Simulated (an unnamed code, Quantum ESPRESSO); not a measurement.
## Si (001), diamond: biaxial strain and the free axis

A thin film takes the in-plane lattice of its substrate and is free along the normal. How do the free axis and the stress follow the misfit? The strained cell has c along the film normal; unstrained it is a = 3.8420 Å, b = 3.8420 Å, c = 5.4334 Å, α = 90.00°, β = 90.00°, γ = 90.00°, with 4 atoms.

Calculated with the unnamed code, PBEsol, PAW files of the set soft_1, cutoff 600 eV, Fermi–Dirac smearing 0.02 eV, k-mesh 7×7×5, no spin polarisation, no spin-orbit coupling.

Relaxed positions at 0 %:

```csv
atom,x,y,z
Si,0.0000,0.0000,0.5000
Si,0.5000,0.0000,0.7500
Si,0.5000,0.5000,0.0000
Si,0.0000,0.5000,0.2500
```

| ε∥ (%) | a (Å) | c (Å) | ε⊥ (%) | σ (GPa, tension positive) |
| --- | --- | --- | --- | --- |
| −3 | 3.7268 | 5.5598 | 2.327 | −5.64 |
| −2 | 3.7652 | 5.5169 | 1.536 | −3.69 |
| −1 | 3.8036 | 5.4736 | 0.739 | −1.84 |
| 0 | 3.8420 | 5.4309 | −0.046 | −0.08 |
| 2 | 3.9188 | 5.3428 | −1.667 | 3.11 |
| 3 | 3.9573 | 5.2914 | −2.614 | 4.46 |

**Question.** A film of this kind shows the reflection with d = c/4 at 2θ = 69.763° (Cu Kα1, λ = 1.5406 Å). What are its in-plane strain and stress?

Least squares with y = y0 + y1 ε + y2 ε² (ε in %) gives ε⊥ = −0.044 + (−0.8156) ε + (−0.0102) ε² and σ = −0.08 + (1.689) ε + (−0.056) ε² GPa. The linear terms put the ratio of free to applied strain at −0.816 and the biaxial modulus at 169 GPa.

Bragg's law gives c = 4λ/(2 sin θ) = 5.3878 Å, so ε⊥ = −0.839 %. Solving the quadratic for the root near zero gives ε∥ = 0.96 % and σ = 1.50 GPa. The run was made at +1 % and its stress is 1.58 GPa.

For a cubic crystal strained in (001), ε⊥/ε∥ = −R with R = 2C12/C11, the modulus is C11 + C12 − 2C12²/C11 = C11(1 + R/2 − R²/2), so C11 = 157 GPa and C12 = 64 GPa. Measured: C11 = 165.7 and C12 = 63.9 GPa (arxiv:1007.2730), a ratio of 0.771.

The negative ε² term means that the crystal stiffens in compression and softens in tension.

The same fit over all rows at other levels or in other programs gives the strain ratio = −0.814 with PBEsol (Quantum ESPRESSO, GBRV), −0.819 with LDA (Quantum ESPRESSO, GBRV) and −0.809 with PBEsol (Quantum ESPRESSO, PseudoDojo).

Measured cost of this study's runs, whether or not they are used above (Si), on shared hosts:

| program | run | level | atoms | k-mesh | cutoff | hardware | runs | wall time |
| --- | --- | --- | --- | --- | --- | --- | --- | --- |
| unnamed code | cell relaxation | PBEsol | 2 | 9×9×9 | 600 eV | 8 threads of Arm Neoverse V2 | 1 | 2.4 s |
| unnamed code | cell relaxation and bands | PBEsol | 4 | 7×7×5 | 600 eV | 8 threads of Arm Neoverse V2 | 6 | 2.3 to 4.1 s each |
| unnamed code | cell relaxation | PBEsol | 4 | 7×7×5 | 600 eV | 8 threads of Arm Neoverse V2 | 1 | 1.6 s |

[Logs are printed without paths, hosts, clocks, repeated set-up lines and the standing remarks that a program may print on its own settings, such as how far it seeks lower states.]

[This study's Quantum ESPRESSO runs used version 7.5.]
